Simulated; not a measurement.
## One crystal, many levels of theory: WS2 (layers cut from the bulk crystal)

Which level of theory is worth its cost for the gap of WS2 (layers cut from the bulk crystal)?

Program: an electronic-structure code. Level of theory: density functionals, hybrids and G0W0, plane waves, PAW. Results are calculated unless marked as measured.

## 1. Starting point

The cell holds 9 atoms: 6 S and 3 W. Its edges and angles: a = 3.156 Å, b = 3.156 Å, c = 53.800 Å, α = 90.0°, β = 90.0°, γ = 120.0°. It derives from WS2. Regions: layer 1, 3 atoms (2 S and 1 W); layer 2, 3 atoms (2 S and 1 W); layer 3, 3 atoms (2 S and 1 W). Vacuum lies along c.

The structure was relaxed with PBE-D3(BJ). The runs that relaxed it are not among those shown. Spin-orbit coupling is left out unless a step names it. The Coulomb interaction is cut off across the vacuum.

## 2. PBE on the 9×9×1 mesh

The cheap functional maps the bands first; the places of the edges decide which points the dearer methods must see.

This step: DFT, PBE, plane waves, PAW; PAW set soft_1.

Contents of input.yaml:

```yaml
crystal:
  lattice:
    - [3.1561069924, 0.0, 0.0]
    - [-1.5780534962, 2.7332688324, 0.0]
    - [0.0, 0.0, 53.8]
  atoms:
    - { symbol: S, position: [0.6666666667, 0.3333333333, 0.3577893293] }
    - { symbol: W, position: [0.3333333333, 0.6666666667, 0.3870972833] }
    - { symbol: S, position: [0.6666666667, 0.3333333333, 0.4163693837] }
    - { symbol: S, position: [0.3333333333, 0.6666666667, 0.4707397701] }
    - { symbol: W, position: [0.6666666667, 0.3333333333, 0.5] }
    - { symbol: S, position: [0.3333333333, 0.6666666667, 0.5292602299] }
    - { symbol: S, position: [0.6666666667, 0.3333333333, 0.5836306163] }
    - { symbol: W, position: [0.3333333333, 0.6666666667, 0.6129027167] }
    - { symbol: S, position: [0.6666666667, 0.3333333333, 0.6422106707] }
  periodic: [true, true, false]
kpoints:
  mp_grid: { grid: [9, 9, 1] }
  band_path:
    path:
      - [0, 0, 0]
      - [0.5, 0, 0]
      - [0.3333333333333, 0.3333333333333, 0]
      - [0, 0, 0]
    npoints: 10
hamiltonian:
  xc: pbe
  pseudopotentials: { kind: paw, paw: { folder: soft_1 } }
scf:
  occupations: { method: fermi_dirac, width: 0.02 }
  n_extra_bands: 7
output:
  eigenvalues: true
  write_density: true
  write_potential: true
  elf: true
  volumetric_format: npy
```

Run with:

```bash
$ dft run input.yaml --threads 2 --pin off --max-ram 73728MiB --backend cuda --events-out ev --progress --plain --runs-dir out --devices 1 --max-vram 13GiB
```

Numbers of over 12 decimals in the logs are rounded to 6 here.

What it wrote:

```text
scf.n_extra_bands = 7 over 39 filled bands (N_el = 78.0): the run solves 46 bands
GPUs: using 1 of 1 available (devices: 1).
Engine: dft, x86_64-unknown-linux-gnu
Pseudopotentials: kind: paw
Pseudopotential: S, paw, valence charge 6, recommended cutoff 420 eV (normal), soft_1/S.paw
Pseudopotential: W, paw, valence charge 14, recommended cutoff 420 eV (normal), soft_1/W.paw
Functional definition: PBE
  parameter kappa = 0.804
  parameter beta = 0.066725
  exchange = pbe_x(kappa = kappa, mu = beta*pi^2/3)
  correlation = pbe_c(beta = beta)
device memory: the entry about to start is reckoned to put 4.3 GiB on a device that reports 49.9 GiB free (of which the cap on the GPU budget leaves the run 13.0 GiB)
GPU FFT provider: cuFFT
GPU libraries: cuBLAS 13.8.2, cuFFT 12.4.0, cuSOLVER 12.3.4
Crystal: 9 atoms, lattice volume = 464.105 Å³
Basis set: ecut = 420 eV, 8963 PW (Γ)
Bands: 46, of which v1, the nominal top of the filled ones, is band 39 counted from 1 (38 counted from 0)
Symmetry: 12 space group operations
Space group: P-6m2 (ITA 187), of the structure as read, at distance tolerance 7.7e-5 Å
k-points: 12 of 81 (time reversal used)
Non-local potential: S, projectors of the file, l = 0: 2, l = 1: 2, l = 2: 1
Non-local potential: W, projectors of the file, l = 0: 3, l = 1: 2, l = 2: 2, l = 3: 1
PAW form: soft (Blöchl's): semilocal exchange-correlation on the pseudo side does not see the compensation charge
PAW one-centre angular grid: S, 110 points (default); XC on 64 Gauss nodes
PAW one-centre angular grid: W, 590 points (default); XC on 64 Gauss nodes
Initial density: superposition of atomic densities (neutral atoms: chi_scale 0, normalization atom)
Initial wavefunctions: pseudopotential atomic-orbital guess
GPU buffer pool allocated for 207360 grid points (all kernels)
GPU transforms: local potential and band sums: pruned to the plane-wave sphere, on 24×24×360
Functional: x = pbe(κ = 0.804, μ = 0.219515), c = pbe(β = 0.066725)
SCF iter   1: F=—  HF=-36578.633012 eV  |F-HF|=—  |Δ(HF+E_count)|=         —  Δρ=2.75e-2  dr2=3.93e0  ethr=3.10e-3  ⟨swp⟩=12.5  Hψ=3904  notcnv=0
preconditioner: auto → Resta (q_TF=auto, 2.027 Å⁻¹)  ε∞=3.2  [insulator: Δε(μ)=1.225 eV  Ē_g=8.585 eV  σ=0.020 eV  W_gap=1.00  n_scr=34 (ndim 8)  ℏωp=12.7 eV  f_vac=0.647  D(μ)=0.00/eV (n_scr^D=0)  ε∞_Penn≈3.2  vacuum switching on, ρ_ref=5.3e-3 e/Å³]
SCF iter   2: F=—  HF=-36577.604318 eV  |F-HF|=—  |Δ(HF+E_count)|=    1.03e0  Δρ=1.17e-2  dr2=9.68e-1  ethr=3.10e-3  ⟨swp⟩=3.7  Hψ=1422  notcnv=0  defer=17
SCF iter   3: F=—  HF=-36577.472208 eV  |F-HF|=—  |Δ(HF+E_count)|=   1.32e-1  Δρ=6.99e-3  dr2=2.98e-1  ethr=1.24e-3  ⟨swp⟩=4.1  Hψ=1111  notcnv=0  defer=18
SCF iter   4: F=—  HF=-36577.431445 eV  |F-HF|=—  |Δ(HF+E_count)|=   4.08e-2  Δρ=2.00e-3  dr2=1.60e-2  ethr=3.83e-4  ⟨swp⟩=4.0  Hψ=1323  notcnv=0  defer=18
SCF iter   5: F=—  HF=-36577.431832 eV  |F-HF|=—  |Δ(HF+E_count)|=   3.87e-4  Δρ=4.00e-4  dr2=3.41e-3  ethr=2.05e-5  ⟨swp⟩=4.3  Hψ=1452  notcnv=0  defer=18
SCF iter   6: F=—  HF=-36577.432015 eV  |F-HF|=—  |Δ(HF+E_count)|=   1.83e-4  Δρ=2.60e-4  dr2=2.03e-3  ethr=4.37e-6  ⟨swp⟩=4.0  Hψ=1201  notcnv=0  defer=18
SCF iter   7: F=—  HF=-36577.431885 eV  |F-HF|=—  |Δ(HF+E_count)|=   1.30e-4  Δρ=1.17e-4  dr2=4.99e-4  ethr=2.60e-6  ⟨swp⟩=2.4  Hψ=716  notcnv=0  defer=18
SCF iter   8: F=—  HF=-36577.431845 eV  |F-HF|=—  |Δ(HF+E_count)|=   3.96e-5  Δρ=6.38e-5  dr2=4.22e-5  ethr=6.39e-7  ⟨swp⟩=3.3  Hψ=1032  notcnv=0  defer=18
SCF iter   9: F=—  HF=-36577.432152 eV  |F-HF|=—  |Δ(HF+E_count)|=   3.06e-4  Δρ=3.75e-5  dr2=1.31e-5  ethr=5.41e-8  ⟨swp⟩=3.2  Hψ=1149  notcnv=0  defer=18
SCF iter  10: F=—  HF=-36577.432149 eV  |F-HF|=—  |Δ(HF+E_count)|=   2.40e-6  Δρ=4.62e-6  dr2=1.55e-7  ethr=1.68e-8  ⟨swp⟩=3.5  Hψ=1236  notcnv=0  defer=18
SCF iter  11: F=-36577.432149 eV  HF=-36577.432149 eV  |F-HF|=2.55e-9  |Δ(HF+E_count)|=   7.43e-8  Δρ=1.25e-6  dr2=1.54e-8  ethr=1.28e-10  ⟨swp⟩=17.6  Hψ=2521  notcnv=0
SCF 1 converged in 11 iterations: F = -36577.432149 eV  dr2 = 1.54e-8
[...]
device memory: the entry about to start is reckoned to put 3.0 GiB on a device that reports 49.8 GiB free (of which the cap on the GPU budget leaves the run 13.0 GiB)
NSCF: frozen V_eff on 31 k-points
WARN: The output density's exchange-correlation potential varies sharply where the density is thin. Do not read a vacuum level from v_tot or v_xc, or from such a field of the output density. On a cell that repeats whose density bears no net charge and no dipole along the vacuum's axis use v_es (v_loc + v_h of the components); under efield.dipole_correction with no amplitude use v_es + v_field, which holds any externa [...]
SCF converged after 11 iterations
Free energy (F): -36577.432149 eV
Harris-Foulkes:  -36577.432149 eV  (|F-HF|=2.55e-9)
Internal energy: -36577.432149 eV  (E = F + TS)
E sigma→0 (E₀):  -36577.432149 eV
Fermi energy:    -4.538931 eV
--- Per-component energies (eV) ---
  E_band       = -1867.857621
  E_kinetic    = 1904.516720
  E_local      = -487716.107140  (includes V_loc(G=0)·N_el)
  E_nonlocal   = 131.592301
  E_hartree    = 242774.665603
  E_xc         = -1338.611160
  E_vxc        = -1193.362854  (∫ρ·V_xc dr)
  E_paw        = -29384.169247  (= ΣΔE_a)
  E_vpaw       = -543.867466  (= ΣTr[D̂ρ^β])
  E_aug_tail   = 0.000463  (compensation charges beyond the density's cutoff)
  E_ewald      = 237050.680311
  E_smearing   = -0.000000  (= −TS)
  E_closure    = 0.000000  (closes the sum)
  Σ components = -36577.432149   (vs F -36577.432149, Δ=0.00e0)
--- Band table (eV; the first three rows and the last of 12) ---
  k-point 0: bands = [... 35 lower, -7.0346, -6.1013, -5.4980, -5.1305, -2.7770, -2.7770, -2.7695, -2.7695, ... 3 higher]
  k-point 1: bands = [... 35 lower, -6.7100, -6.1258, -5.7061, -5.5001, -3.0871, -3.0223, -2.9251, -2.9028, ... 3 higher]
  k-point 2: bands = [... 35 lower, -6.9589, -6.4735, -6.3942, -6.3840, -3.6279, -3.3638, -3.1827, -3.0784, ... 3 higher]
  k-point 11: bands = [... 35 lower, -8.0278, -5.7923, -5.7023, -5.6202, -3.7675, -3.7546, -3.7545, -2.9148, ... 3 higher]
```

It took 7 s on 1 × NVIDIA H100 80GB HBM3 (shared by 6 runs) with 2 threads of AMD EPYC 7R13 (Zen 3), shared host; peak memory 1.1 GiB; 6.3 s of CPU time.

This step gave:

| Property | Result |
| --- | --- |
| filled bands | 39 |
| gap | 1.131 eV |
| valence top at | Γ |
| conduction bottom at | k = (0.167, 0.167, 0.000) |
| least direct gap | 1.853 eV |
| cell height | 53.8 Å |
| thickness between outer atoms | 15.30 Å |
| ionisation potential (top face) | 5.130 eV |
| electron affinity (top face) | 4.000 eV |

The gap is indirect, with the least direct gap 0.72 eV higher.

## 3. PBE+SOC on the 9×9×1 mesh

Spin-orbit coupling can split or shift the edges; a non-collinear run measures by how much.

This step: DFT, PBE with spin-orbit coupling, plane waves, PAW; PAW set soft_1.

input.yaml, as its differences from that of step 2:

```diff
@@ -20,18 +20,17 @@
     path:
-      - [0, 0, 0]
-      - [0.5, 0, 0]
-      - [0.3333333333333, 0.3333333333333, 0]
-      - [0, 0, 0]
-    npoints: 10
+      - [0.0, 0.0, 0.0]
+      - [0.5, 0.0, 0.0]
+      - [0.3333333333, 0.3333333333, 0.0]
+      - [0.1666666667, 0.1666666667, 0.0]
+    npoints: 1
 hamiltonian:
   xc: pbe
-  pseudopotentials: { kind: paw, paw: { folder: soft_1 } }
+  pseudopotentials: { kind: paw_fr, paw: { folder: soft_1 } }
 scf:
   occupations: { method: fermi_dirac, width: 0.02 }
-  n_extra_bands: 7
+  n_extra_bands: 14
+magnetization:
+  noncollinear: true
+  spin_orbit: true
 output:
   eigenvalues: true
-  write_density: true
-  write_potential: true
-  elf: true
-  volumetric_format: npy
```

What it wrote:

```text
[...]
GPUs: using 1 of 1 available (devices: 1).
[...]
non-collinear run that drives no moment, with spin-orbit: no starting moment large enough to seed its density (crystal.atoms[].spin), no starting occupations that ask for one, no magnetisation constraint and no magnetic field, so the semilocal B_xc is pinned to zero
[...]
GPU FFT provider: cuFFT
GPU libraries: cuBLAS 13.8.2, cuFFT 12.4.0, cuSOLVER 12.3.4
Crystal: 9 atoms, lattice volume = 464.105 Å³
Basis set: ecut = 420 eV, 8963 PW (Γ)
Bands: 92, of which v1, the nominal top of the filled ones, is band 78 counted from 1 (77 counted from 0)
Symmetry: 12 space group operations + 12 with time reversal
[...]
k-points: 12 of 81 (time reversal used)
Projection manifold: j_resolved (fully-relativistic pseudo-atomic orbitals)
[...]
GPU buffer pool allocated for 207360 grid points (all kernels)
[...]
site 4: m = (+0.0000, +0.0000, +0.0000) μB, |m| = 0.0000 μB  (R = 0.99 Å)
  site 5: m = (+0.0000, +0.0000, +0.0000) μB, |m| = 0.0000 μB  (R = 0.99 Å)
  site 6: m = (+0.0000, +0.0000, +0.0000) μB, |m| = 0.0000 μB  (R = 0.99 Å)
  site 7: m = (+0.0000, +0.0000, +0.0000) μB, |m| = 0.0000 μB  (R = 0.99 Å)
  site 8: m = (+0.0000, +0.0000, +0.0000) μB, |m| = 0.0000 μB  (R = 0.99 Å)
Free energy (F): -36651.308127 eV
[...]
Internal energy: -36651.308127 eV  (E = F + TS)
E sigma→0 (E₀):  -36651.308127 eV
Fermi energy:    -4.545713 eV
[...]
--- Band table (eV; the first three rows and the last of 12) ---
  k-point 0: bands = [... 74 lower, -5.4769, -5.4769, -5.1104, -5.1104, -2.8683, -2.8683, -2.8492, -2.8492, ... 10 higher]
  k-point 1: bands = [... 74 lower, -5.6892, -5.6892, -5.4823, -5.4823, -3.1578, -3.1578, -3.1015, -3.1015, ... 10 higher]
  k-point 2: bands = [... 74 lower, -6.3740, -6.3740, -6.3616, -6.3616, -3.6648, -3.6648, -3.4256, -3.4256, ... 10 higher]
  k-point 11: bands = [... 74 lower, -5.9015, -5.4867, -5.4847, -5.4603, -3.8160, -3.8024, -3.7963, -3.7727, ... 10 higher]
[key lines of the parts left out:]
SCF converged after 11 iterations
Magnetization: |M| = 0.0000 μB,  M = (+0.0000, +0.0000, +0.0000) μB
```

Elapsed: 10 s, on 1 × NVIDIA H100 80GB HBM3 (shared by 6 runs) with 2 threads; peak memory 1.1 GiB; 11 s of CPU time.

This step gave:

| Item | Value |
| --- | --- |
| gap | 1.076 eV |
| valence top at | Γ |
| conduction bottom at | k = (0.167, 0.167, 0.000) |
| least direct gap | 1.644 eV |
| cell height | 53.8 Å |
| thickness between outer atoms | 15.30 Å |
| ionisation potential (top face) | 5.110 eV |
| electron affinity (top face) | 4.034 eV |

The gap stands −0.05 eV against PBE.

## 4. HSE06 on the 9×9×1 mesh

HSE06 mixes in a quarter of exact exchange at short range. Exchange couples all pairs of k points, which makes a full band path dear, so levels are read on the mesh and at chosen points.

This step: DFT, HSE06, plane waves, PAW; PAW set soft_1.

input.yaml, as its differences from that of step 3:

```diff
@@ -26,10 +26,7 @@
 hamiltonian:
-  xc: pbe
-  pseudopotentials: { kind: paw_fr, paw: { folder: soft_1 } }
+  xc: hse06
+  pseudopotentials: { kind: paw, paw: { folder: soft_1 } }
 scf:
-  occupations: { method: fermi_dirac, width: 0.02 }
-  n_extra_bands: 14
-magnetization:
-  noncollinear: true
-  spin_orbit: true
+  occupations: { method: fixed }
+  n_extra_bands: 7
 output:
```

What it wrote:

```text
[...]
GPUs: using 1 of 1 available (devices: 1).
[...]
davidson cushion auto → on  (no smearing: the cushion is to keep the highest requested band from converging to the state above it; pin scf.eigensolver.cushion to override)
[...]
GPU FFT provider: cuFFT
GPU libraries: cuBLAS 13.8.2, cuFFT 12.4.0, cuSOLVER 12.3.4
Crystal: 9 atoms, lattice volume = 464.105 Å³
Basis set: ecut = 420 eV, 8963 PW (Γ)
[...]
k-point 0: bands = [... 35 lower, -7.7274, -6.5711, -5.9321, -5.5135, -2.4666, -2.4666, -2.4565, -2.4565, ... 3 higher]
  k-point 1: bands = [... 35 lower, -7.3687, -6.6131, -6.1689, -5.9222, -2.8339, -2.7625, -2.6462, -2.6421, ... 3 higher]
  k-point 2: bands = [... 35 lower, -7.6578, -7.0077, -6.9250, -6.9084, -3.4266, -3.1431, -2.9529, -2.8380, ... 3 higher]
  k-point 11: bands = [... 35 lower, -8.8586, -6.2012, -6.1053, -6.0164, -3.6758, -3.6625, -3.6624, -2.5930, ... 3 higher]
  the weakly bound empty levels are not read free of the cell's end (exact_exchange)
[key lines of the parts left out:]
Free energy (F): -36583.371613 eV
Fermi energy:    -5.513536 eV
```

Run time: 89 s. Hardware: 1 × NVIDIA H100 80GB HBM3 (shared by 6 runs) with 2 threads; peak memory 2.4 GiB; 2 min of CPU time.

This step gave:

- gap: 1.672 eV
- valence top at: Γ
- conduction bottom at: k = (0.167, 0.167, 0.000)
- least direct gap: 2.341 eV
- ionisation potential (top face): 5.513 eV
- electron affinity (top face): 3.841 eV

The gap stands +0.54 eV against PBE.

## 5. G0W0@PBE, 9×9×1 mesh, 617 empty bands, screening to 70 eV, PAW set soft_1 files

Now the one-shot GW correction: screening in the RPA, then the self-energy of the levels asked for. This step takes PAW set soft_1 files.

This step: G0W0 on PBE, plane waves, PAW; PAW set soft_1.

input.yaml, as its differences from that of step 4:

```diff
@@ -18,11 +18,4 @@
   mp_grid: { grid: [9, 9, 1] }
-  band_path:
-    path:
-      - [0.0, 0.0, 0.0]
-      - [0.5, 0.0, 0.0]
-      - [0.3333333333, 0.3333333333, 0.0]
-      - [0.1666666667, 0.1666666667, 0.0]
-    npoints: 1
 hamiltonian:
-  xc: hse06
+  xc: pbe
   pseudopotentials: { kind: paw, paw: { folder: soft_1 } }
@@ -30,4 +23,8 @@
   occupations: { method: fixed }
-  n_extra_bands: 7
-output:
-  eigenvalues: true
+  convergence: { dr2_threshold: 1.0e-10 }
+gw:
+  n_empty_bands: 617
+  ecut_chi: 70.0
+  qp_bands: [v3, c3]
+  qp_kpoints: band_edges
+  screening: { model: contour_deformation }
```

What it wrote:

```text
GPUs: using 1 of 1 available (devices: 1).
[...]
GPU FFT provider: cuFFT
GPU libraries: cuBLAS 13.8.2, cuFFT 12.4.0, cuSOLVER 12.3.4
Crystal: 9 atoms, lattice volume = 464.105 Å³
Basis set: ecut = 420 eV, 8963 PW (Γ)
Bands: 48, of which v1, the nominal top of the filled ones, is band 39 counted from 1 (38 counted from 0)
Symmetry: 12 space group operations
[...]
k-points: 12 of 81 (time reversal used)
[...]
1    38     -5.7060   -19.0434     1.0869   -17.8744  0.7504    -5.7883    -5.7881  root
[...]
11    39     -5.6202   -18.9641     0.5771   -18.3543  0.7547    -5.6529    -5.6529  root
    11    40     -3.7674   -15.8481    -3.5104   -19.9093  0.7571    -3.2118    -3.2166  root
    11    41     -3.7546   -15.8442    -3.4989   -19.9141  0.7530    -3.1780    -3.1836  root
    11    42     -3.7545   -15.8476    -3.4989   -19.9176  0.7530    -3.1778    -3.1834  root
[key lines of the parts left out:]
SCF converged after 14 iterations
Free energy (F): -36577.432149 eV
Fermi energy:    -5.130418 eV
```

The job ended after 1.9 min (1 × NVIDIA H100 80GB HBM3 (shared by 6 runs) with 2 threads; peak memory 3.4 GiB).

Numbers from this step:

```
bands summed                                 : 656
plane waves in the screening matrix          : 601
G0W0 gap on the mesh                         : 1.718 eV
k of the valence top                         : 0, 0, 0
k of the conduction bottom                   : 0.1111, 0.2222, 0
starting gap on the mesh                     : 1.233 eV
least direct G0W0 gap on the computed points : 2.436 eV
```

The gap on the mesh goes from 1.23 eV to 1.72 eV, a correction of +0.49 eV. Between the two edge states, bare exchange in place of the xc potential would open the gap by 4.72 eV, and correlation takes back 4.23 eV. The start differs from the 1.13 eV found before because this mesh misses an edge.

## 6. The ladder

Times are wall times on 1 × NVIDIA H100 80GB HBM3 (shared by 6 runs) with 2 threads of AMD EPYC 7R13 (Zen 3), shared host, good to a factor of about two. G0W0 rows are gaps on the mesh, lowered by the amount that the mesh misses the start's edges, a rough step that assumes the same correction there, and left as they are where G0W0 moved an edge. Each GW time includes its own self-consistent start, and the row with a band path holds that path's cost.

```csv
level,mesh,"empty bands, cutoff",gap (eV),least direct gap (eV),time
PBE,9×9×1,-,1.13,1.85,7 s
PBE+SOC,9×9×1,-,1.08,1.64,10 s
HSE06,9×9×1,-,1.67,2.34,89 s
G0W0@PBE,9×9×1,"617, 70 eV",1.62,-,1.9 min
```

## 7. What came out

| Item | Value |
| --- | --- |
| PBE | 1.13 eV |
| PBE+SOC | 1.08 eV |
| HSE06 | 1.67 eV |
| G0W0@PBE | 1.62 eV (656 bands) |
| how G0W0 is read | gap on the mesh, lowered by the amount that the mesh misses the start's edges, a rough step that assumes the same correction there |
| known limits | not at the basis limit; coarse mesh for a sheet; no spin-orbit coupling |

What this shows: The lowest rung within 0.25 eV of G0W0@PBE is HSE06 (1.67 eV). Of the functionals, HSE06 lies nearest G0W0@PBE (+0.06 eV). Spin-orbit coupling changes the PBE gap by −0.05 eV; only rows marked SOC hold it. Bands and cutoff are finite, so the gap is not at the basis limit. The miss can reach some tenths of an eV and take either sign; the mesh is an error of its own. The mesh in the plane is coarse for a sheet; gap and any exciton binding can still move on denser ones.

[Paths, hosts, dates, memory and timing lines, banners, echoed tables and standing remarks are left out of the program output.]

[Logs are printed without paths, hosts, clocks, repeated set-up lines and the standing remarks that a program may print on its own settings, such as how far it seeks lower states.]

[Runs of the session that timed out or met a known fault of the program may be left out.]

[Cells called generated may have been cut or substituted from an entry of the Crystallography Open Database or the Materials Project.]

[Hosts, paths, dates, database ids (printed as entryN), source tags and the programs' standing remarks are cut or masked in the printed files.]
